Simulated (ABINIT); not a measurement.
## AlP (F-43m): one start, several treatments of the self-energy

Aim: compare treatments of exchange, screening and correlation for the gap of AlP (F-43m).

Program: ABINIT 10.8.3. Level of theory: PBE and many-body steps on it, plane waves. Results are calculated unless marked as measured.

### Step 1. Set-up

The structure is cubic, space group F-43m (No. 216). The conventional cell has a = 5.473 Å, b = 5.473 Å, c = 5.473 Å, α = 90.00°, β = 90.00°, γ = 90.00°. Al has 4 P at 2.37 Å nearest. P has 4 Al at 2.37 Å nearest. Farther neighbours are not listed.

As a file:

```cif
data_structure
_symmetry_space_group_name_H-M 'P 1'
_symmetry_Int_Tables_number 1
_cell_length_a 3.8700
_cell_length_b 3.8700
_cell_length_c 3.8700
_cell_angle_alpha 60.000
_cell_angle_beta 60.000
_cell_angle_gamma 60.000
_cell_volume 40.98
loop_
_atom_site_label
_atom_site_type_symbol
_atom_site_fract_x
_atom_site_fract_y
_atom_site_fract_z
_atom_site_occupancy
Al1 Al 0.00000 0.00000 0.00000 1
P2 P 0.75000 0.75000 0.75000 1
```

The cell and positions are those that the Materials Project relaxed with its own functionals (PBE, PBE+U or r2SCAN), kept fixed.

### Step 2. Empty states on the mesh, 6×6×6 mesh, 358 bands

This step: ABINIT 10.8.3; DFT, PBE, plane waves, norm-conserving pseudopotentials.

The sums over transitions need many empty states on a uniform mesh; this step solves for them.

Input file run.abi:

```
acell 3*1.0 Angstrom
rprim 
  -0.000000000000 2.736483713000 2.736483713000
  2.736483713000 -0.000000000000 2.736483713000
  2.736483713000 2.736483713000 -0.000000000000
ntypat 2
znucl 13 15
natom 2
typat 1 2
xred 
  0.000000000000 0.000000000000 0.000000000000
  0.750000000000 0.750000000000 0.750000000000
pp_dirpath "pseudos"
pseudos "Al.upf, P.upf"
ecut 18
ngkpt 6 6 6
nshiftk 1
shiftk 0 0 0
kptopt 1
chksymbreak 0
irdden 1
istwfk *1
nband 358
prtvol 0
optdriver 6
gwr_task "HDIAGO"
paral_kgb 0
occopt 1
indata_prefix "in"
outdata_prefix "out"
tmpdata_prefix "tmp"
```

Run with:

```
OMP_NUM_THREADS=1 mpirun -n 4 abinit run.abi > log
```

The log of the run:

```text
.Version 10.8.3 of ABINIT. v10.8.2 released Aug 2026.

 Symmetries : space group F-4 3 m (#216); Bravais cF (face-center cubic)
[... echo of the input left out ...]
== DATASET  1 ==================================================================
-   mpi_nproc: 4, omp_nthreads: 1 (-1 if OMP is not activated)

--- !DatasetInfo
iteration_state: {dtset: 1, }
dimensions: {natom: 2, nkpt: 16, mband: 358, nsppol: 1, nspinor: 1, nspden: 1, mpw: 1018, }
cutoff_energies: {ecut:  18.0, pawecutdg:  -1.0, }
[...]
Indirect band gap semiconductor
 Fundamental gap:     1.587 (eV)
   VBM:     3.774 (eV) at k: [ 0.0000E+00,  0.0000E+00,  0.0000E+00]
   CBM:     5.362 (eV) at k: [ 5.0000E-01,  5.0000E-01,  0.0000E+00]
 Direct gap:         3.223 (eV) at k: [ 0.0000E+00,  0.0000E+00,  0.0000E+00]

== END DATASET(S) ==============================================================
================================================================================

 -outvars: echo values of variables after computation  --------
           etotal      0.0000000000E+00
            nband         358
             nkpt          16
          spgroup         216
 [... the other variables as echoed above ...]

 Calculation completed.
```

The job ended after 7.2 s (4 MPI ranks of Arm Neoverse V2, shared host; peak memory 0.38 GiB).

Numbers from this step:

```
gap                                                           : 1.587 eV
k of the valence top                                          : 0, 0, 0
k of the conduction bottom                                    : 0.5, 0.5, 0
least direct gap                                              : 3.223 eV
k points computed                                             : 16
lowest point of the top converged band, above the valence top : 225.5068 eV
```

On this mesh the gap is 1.587 eV.

The density comes from a self-consistent run that is not shown.

### Step 3. Screening, 6×6×6 mesh, 350 bands, screening to 304.8 eV

The RPA dielectric matrix is built and inverted for each q.

This step: RPA screening on PBE, plane waves, norm-conserving pseudopotentials.

Edit run.abi of step 2 so:

```diff
@@ -20,10 +20,11 @@
 chksymbreak 0
-irdden 1
 istwfk *1
-nband 358
-prtvol 0
-optdriver 6
-gwr_task "HDIAGO"
-paral_kgb 0
 occopt 1
+irdwfk 1
+optdriver 3
+nband 350
+ecuteps 11.2
+inclvkb 2
+awtr 1
+symchi 1
 indata_prefix "in"
```

The log of the run:

```text
.Version 10.8.3 of ABINIT. v10.8.2 released Aug 2026.

 Symmetries : space group F-4 3 m (#216); Bravais cF (face-center cubic)
[... echo of the input left out ...]
== DATASET  1 ==================================================================
-   mpi_nproc: 4, omp_nthreads: 1 (-1 if OMP is not activated)

--- !DatasetInfo
iteration_state: {dtset: 1, }
dimensions: {natom: 2, nkpt: 16, mband: 350, nsppol: 1, nspinor: 1, nspden: 1, mpw: 1018, }
cutoff_energies: {ecut:  18.0, pawecutdg:  -1.0, }
electrons: {nelect:   8.00000000E+00, charge:   0.00000000E+00, occopt:   1.00000000E+00, tsmear:   1.00000000E-02, }

 SCREENING: Calculation of the susceptibility and dielectric matrices

 Based on a program developped by R.W. Godby, V. Olevano, G. Onida, and L. Reining.
 Incorporated in ABINIT by V. Olevano, G.-M. Rignanese, and M. Torrent.
.Using double precision arithmetic ; gwpc =  8

[... cell and pseudopotentials left out ...]
--------------------------------------------------------------------------------

 ==== K-mesh for the wavefunctions ====
 Number of points in the irreducible wedge :    16
[... list of points left out ...]
 Together with 24 symmetry operations and time-reversal symmetry
 yields   216 points in the full Brillouin Zone.

 ==== Q-mesh for the screening function ====
 Number of points in the irreducible wedge :    16
[... list of points left out ...]
 Together with 24 symmetry operations and time-reversal symmetry
 yields   216 points in the full Brillouin Zone.

 setmesh: FFT mesh size selected  =    25x   25x   25
          total number of points  =        15625

 vcoul_init : cutoff-mode = AUXILIARY_FUNCTION
 q-points for optical limit:   1
     1)      0.000010    0.000020    0.000030

- screening: taking advantage of time-reversal symmetry
- Maximum band index for partially occupied states nbvw = 4
- Remaining bands to be divided among processors   nbcw = 346
- Number of bands treated by each node ~86

 Number of electrons calculated from density =    8.0000; Expected =    8.0000
 average of density, n =  0.028926
 r_s =    2.0209
 omega_plasma =   16.4058 [eV]

 calculating chi0 at frequencies [eV] :
  1    0.000000E+00    0.000000E+00
  2    0.000000E+00    1.640582E+01

--------------------------------------------------------------------------------
  q-point number  1        q = ( 0.000000, 0.000000, 0.000000) [r.l.u.]
--------------------------------------------------------------------------------
[... chi0 elements left out ...]
 For q-point:  0.000010 0.000020 0.000030
  dielectric constant =   8.3297
  dielectric constant without local fields =   9.5865

  Average fulfillment of the sum rule on Im[epsilon] for q-point    1 :     95.02  [%]
[... wings left out ...]
  q-point number  2        q = ( 0.166667, 0.000000, 0.000000) [r.l.u.]
--------------------------------------------------------------------------------
[... chi0 elements left out ...]
  Average fulfillment of the sum rule on Im[epsilon] for q-point    2 :     95.20  [%]

 [... 14 further q-points ...]
```

Wall time 6.4 min (4 MPI ranks); peak memory 2.2 GiB; 26 min of CPU time.

This step gave:

```yaml
eps_infinity_with_local_fields_on_this_mesh_along_the_program_s_q_direction: 8.330
the_same_without_local_fields: 9.586
plasma_frequency: 16.41 eV
plane_waves_in_the_screening_matrix: 531
```

Local fields lower ε∞ by 13 %.

### Step 4. G0W0, Godby-Needs plasmon pole

The self-energy is evaluated for the states that the input lists, and the levels follow from it, in one-shot runs by the linearised quasiparticle equation.

This step: G0W0 on PBE, plane waves, norm-conserving pseudopotentials.

Edit run.abi of step 3 so:

```diff
@@ -23,8 +23,17 @@
 irdwfk 1
-optdriver 3
+optdriver 4
 nband 350
+gwcalctyp 0
+ecutsigx 18
+symsigma 1
+nkptgw 2
+kptgw 
+  0.0000000000 0.0000000000 0.0000000000
+  0.5000000000 0.5000000000 0.0000000000
+bdgw 
+  2 8
+  3 6
 ecuteps 11.2
-inclvkb 2
-awtr 1
-symchi 1
+irdscr 1
+ppmodel 1
 indata_prefix "in"
```

The log of the run:

```text
.Version 10.8.3 of ABINIT. v10.8.2 released Aug 2026.

 Symmetries : space group F-4 3 m (#216); Bravais cF (face-center cubic)
[... echo of the input left out ...]
== DATASET  1 ==================================================================
-   mpi_nproc: 4, omp_nthreads: 1 (-1 if OMP is not activated)

--- !DatasetInfo
iteration_state: {dtset: 1, }
dimensions: {natom: 2, nkpt: 16, mband: 350, nsppol: 1, nspinor: 1, nspden: 1, mpw: 1018, }
cutoff_energies: {ecut:  18.0, pawecutdg:  -1.0, }
electrons: {nelect:   8.00000000E+00, charge:   0.00000000E+00, occopt:   1.00000000E+00, tsmear:   1.00000000E-02, }

 SIGMA: Calculation of the GW corrections

 Based on a program developped by R.W. Godby, V. Olevano, G. Onida, and L. Reining.
 Incorporated in ABINIT by V. Olevano, G.-M. Rignanese, and M. Torrent.
.Using double precision arithmetic ; gwpc =  8

[... cell and pseudopotentials left out ...]
--------------------------------------------------------------------------------

 ==== K-mesh for the wavefunctions ====
 Number of points in the irreducible wedge :    16
[... list of points left out ...]
 Together with 24 symmetry operations and time-reversal symmetry
 yields   216 points in the full Brillouin Zone.

 ==== Q-mesh for screening function ====
 Number of points in the irreducible wedge :    16
[... list of points left out ...]
 Together with 24 symmetry operations and time-reversal symmetry
 yields   216 points in the full Brillouin Zone.

 vcoul_init : cutoff-mode = AUXILIARY_FUNCTION
 q-points for optical limit:   1
     1)      0.000010    0.000020    0.000030
 setmesh: FFT mesh size selected  =    27x   27x   27
          total number of points  =        19683

 Number of electrons calculated from density =    8.0000; Expected =    8.0000
 average of density, n =  0.028926
 r_s =    2.0209
 omega_plasma =   16.4058 [eV]

 === KS Band Gaps ===
  >>>> For spin  1
   Minimum direct gap =   3.2230 [eV], located at k-point      :   0.0000  0.0000  0.0000
   Fundamental gap    =   1.5875 [eV], Top of valence bands at :   0.0000  0.0000  0.0000
                                       Bottom of conduction at :   0.5000  0.5000  0.0000
 SIGMA fundamental parameters:
 PLASMON POLE MODEL  1
 number of plane-waves for SigmaX                  965
 number of plane-waves for SigmaC and W            531
 number of plane-waves for wavefunctions           965
 number of bands                                   350
 number of independent spin polarizations            1
 number of spinorial components                      1
 number of k-points in IBZ                          16
 number of q-points in IBZ                          16
 number of symmetry operations                      24
 number of k-points in BZ                          216
 number of q-points in BZ                          216
 number of frequencies for dSigma/dE                 9
 frequency step for dSigma/dE [eV]                0.25
 number of omega for Sigma on real axis              0
 max omega for Sigma on real axis  [eV]           0.00
 zcut for avoiding poles [eV]                     0.10

 EPSILON^-1 parameters (SCR file):
 dimension of the eps^-1 matrix on file            531
 dimension of the eps^-1 matrix used               531
 number of plane-waves for wavefunctions           965
 number of bands                                   350
 number of q-points in IBZ                          16
 number of frequencies                               2
 number of real frequencies                          1
 number of imag frequencies                          1

 matrix elements of self-energy operator (all in [eV])

 Perturbative Calculation

--- !SelfEnergy_ee
iteration_state: {dtset: 1, }
kpoint     : [   0.000,    0.000,    0.000, ]
spin       : 1
KS_gap     :    3.223
QP_gap     :    4.135
Delta_QP_KS:    0.912
data: !SigmaeeData |
     Band     E0 <VxcDFT>   SigX SigC(E0)      Z dSigC/dE  Sig(E)    E-E0       E
        2   3.774 -11.875 -14.037   1.050   0.764  -0.309 -12.724  -0.850   2.925
        3   3.774 -11.875 -14.037   1.050   0.764  -0.309 -12.724  -0.850   2.925
        4   3.774 -11.875 -14.037   1.050   0.764  -0.309 -12.724  -0.850   2.925
        5   6.997 -10.060  -5.680  -4.300   0.778  -0.285  -9.997   0.063   7.060
        6   8.322  -9.522  -4.977  -4.356   0.775  -0.290  -9.376   0.146   8.469
        7   8.322  -9.522  -4.977  -4.356   0.775  -0.290  -9.376   0.146   8.469
        8   8.322  -9.522  -4.977  -4.356   0.775  -0.290  -9.376   0.146   8.469

--- !SelfEnergy_ee
iteration_state: {dtset: 1, }
kpoint     : [   0.500,    0.500,    0.000, ]
spin       : 1
KS_gap     :    3.678
QP_gap     :    4.604
Delta_QP_KS:    0.926
data: !SigmaeeData |
     Band     E0 <VxcDFT>   SigX SigC(E0)      Z dSigC/dE  Sig(E)    E-E0       E
        3   1.684 -10.943 -13.997   1.814   0.753  -0.328 -11.876  -0.934   0.750
        4   1.684 -10.943 -13.997   1.814   0.753  -0.328 -11.876  -0.934   0.750
        5   5.362  -8.272  -4.607  -3.675   0.793  -0.261  -8.280  -0.008   5.354
        6   6.246  -8.990  -5.063  -3.794   0.789  -0.267  -8.885   0.105   6.351

== END DATASET(S) ==============================================================
================================================================================

 -outvars: echo values of variables after computation  --------
           etotal      0.0000000000E+00
            nband         350
             nkpt          16
          spgroup         216
 [... the other variables as echoed above ...]

 Calculation completed.
```

Wall time 3.6 min (4 MPI ranks); peak memory 2.8 GiB.

This step gave:

```yaml
g0w0_gap_on_the_points_computed: 2.429 eV
starting_gap_on_the_mesh: 1.587 eV
k_of_the_valence_top: 0, 0, 0
k_of_the_conduction_bottom: 0.5, 0.5, 0
z_at_the_valence_top: 0.764
z_at_the_conduction_bottom: 0.793
least_direct_g0w0_gap_on_the_computed_points: 4.135 eV
```

The gap on the mesh goes from 1.59 eV to 2.43 eV, a correction of +0.84 eV.

### Step 5. G0W0, Hybertsen-Louie plasmon pole

Edit run.abi of step 4 so:

```diff
@@ -37,3 +37,3 @@
 irdscr 1
-ppmodel 1
+ppmodel 2
 indata_prefix "in"
```

The log of the run:

```text
.Version 10.8.3 of ABINIT. v10.8.2 released Aug 2026.

 Symmetries : space group F-4 3 m (#216); Bravais cF (face-center cubic)
[... echo of the input left out ...]
== DATASET  1 ==================================================================
-   mpi_nproc: 4, omp_nthreads: 1 (-1 if OMP is not activated)

--- !DatasetInfo
iteration_state: {dtset: 1, }
dimensions: {natom: 2, nkpt: 16, mband: 350, nsppol: 1, nspinor: 1, nspden: 1, mpw: 1018, }
cutoff_energies: {ecut:  18.0, pawecutdg:  -1.0, }
electrons: {nelect:   8.00000000E+00, charge:   0.00000000E+00, occopt:   1.00000000E+00, tsmear:   1.00000000E-02, }

 SIGMA: Calculation of the GW corrections

 Based on a program developped by R.W. Godby, V. Olevano, G. Onida, and L. Reining.
 Incorporated in ABINIT by V. Olevano, G.-M. Rignanese, and M. Torrent.
.Using double precision arithmetic ; gwpc =  8

[... cell and pseudopotentials left out ...]
--------------------------------------------------------------------------------

 ==== K-mesh for the wavefunctions ====
 Number of points in the irreducible wedge :    16
[... list of points left out ...]
 Together with 24 symmetry operations and time-reversal symmetry
 yields   216 points in the full Brillouin Zone.

 ==== Q-mesh for screening function ====
 Number of points in the irreducible wedge :    16
[... list of points left out ...]
 Together with 24 symmetry operations and time-reversal symmetry
 yields   216 points in the full Brillouin Zone.

 vcoul_init : cutoff-mode = AUXILIARY_FUNCTION
 q-points for optical limit:   1
     1)      0.000010    0.000020    0.000030
 setmesh: FFT mesh size selected  =    27x   27x   27
          total number of points  =        19683

 Number of electrons calculated from density =    8.0000; Expected =    8.0000
[...]
number of omega for Sigma on real axis              0
 max omega for Sigma on real axis  [eV]           0.00
 zcut for avoiding poles [eV]                     0.10

 EPSILON^-1 parameters (SCR file):
 dimension of the eps^-1 matrix on file            531
 dimension of the eps^-1 matrix used               531
 number of plane-waves for wavefunctions           965
 number of bands                                   350
 number of q-points in IBZ                          16
 number of frequencies                               2
 number of real frequencies                          1
 number of imag frequencies                          1

 matrix elements of self-energy operator (all in [eV])

 Perturbative Calculation

--- !SelfEnergy_ee
iteration_state: {dtset: 1, }
kpoint     : [   0.000,    0.000,    0.000, ]
spin       : 1
KS_gap     :    3.223
QP_gap     :    4.223
Delta_QP_KS:    1.000
data: !SigmaeeData |
     Band     E0 <VxcDFT>   SigX SigC(E0)      Z dSigC/dE  Sig(E)    E-E0       E
        2   3.774 -11.875 -14.037   0.631   0.785  -0.274 -13.077  -1.202   2.572
        3   3.774 -11.875 -14.037   0.631   0.785  -0.274 -13.077  -1.202   2.572
        4   3.774 -11.875 -14.037   0.631   0.785  -0.274 -13.077  -1.202   2.572
[...]
--- !SelfEnergy_ee
iteration_state: {dtset: 1, }
kpoint     : [   0.500,    0.500,    0.000, ]
spin       : 1
KS_gap     :    3.678
QP_gap     :    4.739
Delta_QP_KS:    1.061
data: !SigmaeeData |
     Band     E0 <VxcDFT>   SigX SigC(E0)      Z dSigC/dE  Sig(E)    E-E0       E
[...]
5   5.362  -8.272  -4.607  -3.939   0.810  -0.234  -8.494  -0.222   5.140
        6   6.246  -8.990  -5.063  -4.087   0.806  -0.240  -9.119  -0.129   6.117

== END DATASET(S) ==============================================================
================================================================================

 -outvars: echo values of variables after computation  --------
           etotal      0.0000000000E+00
            nband         350
             nkpt          16
          spgroup         216
 [... the other variables as echoed above ...]

 Calculation completed.
```

Run time: 3.4 min. Hardware: 4 MPI ranks; peak memory 2.6 GiB.

This step gave:

- G0W0 gap on the points computed: 2.568 eV
- starting gap on the mesh: 1.587 eV
- k of the valence top: 0, 0, 0
- k of the conduction bottom: 0.5, 0.5, 0
- Z at the valence top: 0.785
- Z at the conduction bottom: 0.81
- least direct G0W0 gap on the computed points: 4.222 eV

Against G0W0 in ABINIT (6×6×6 mesh, 350 bands, screening to 304.8 eV, Godby-Needs plasmon pole), the gap moves by +0.139 eV.

(Part 1 of 2 ends here.)

[Paths, hosts, dates, memory and timing lines, banners, echoed tables and standing remarks are left out of the program output.]

[Logs are printed without paths, hosts, clocks, repeated set-up lines and the standing remarks that a program may print on its own settings, such as how far it seeks lower states.]

[Runs of the session that timed out or met a known fault of the program may be left out.]

[Hosts, paths, dates, database ids (printed as entryN), source tags and the programs' standing remarks are cut or masked in the printed files.]

[G0W0 gaps are taken among the corrected bands and points alone; a level outside them can change the order at an edge.]

[Where the unnamed code stands beside ABINIT at settings called matched, ABINIT's density can come from a denser mesh and the files from another edition; pairs whose starting gaps differed by over 0.03 eV were left out, so agreement reads better than it is.]
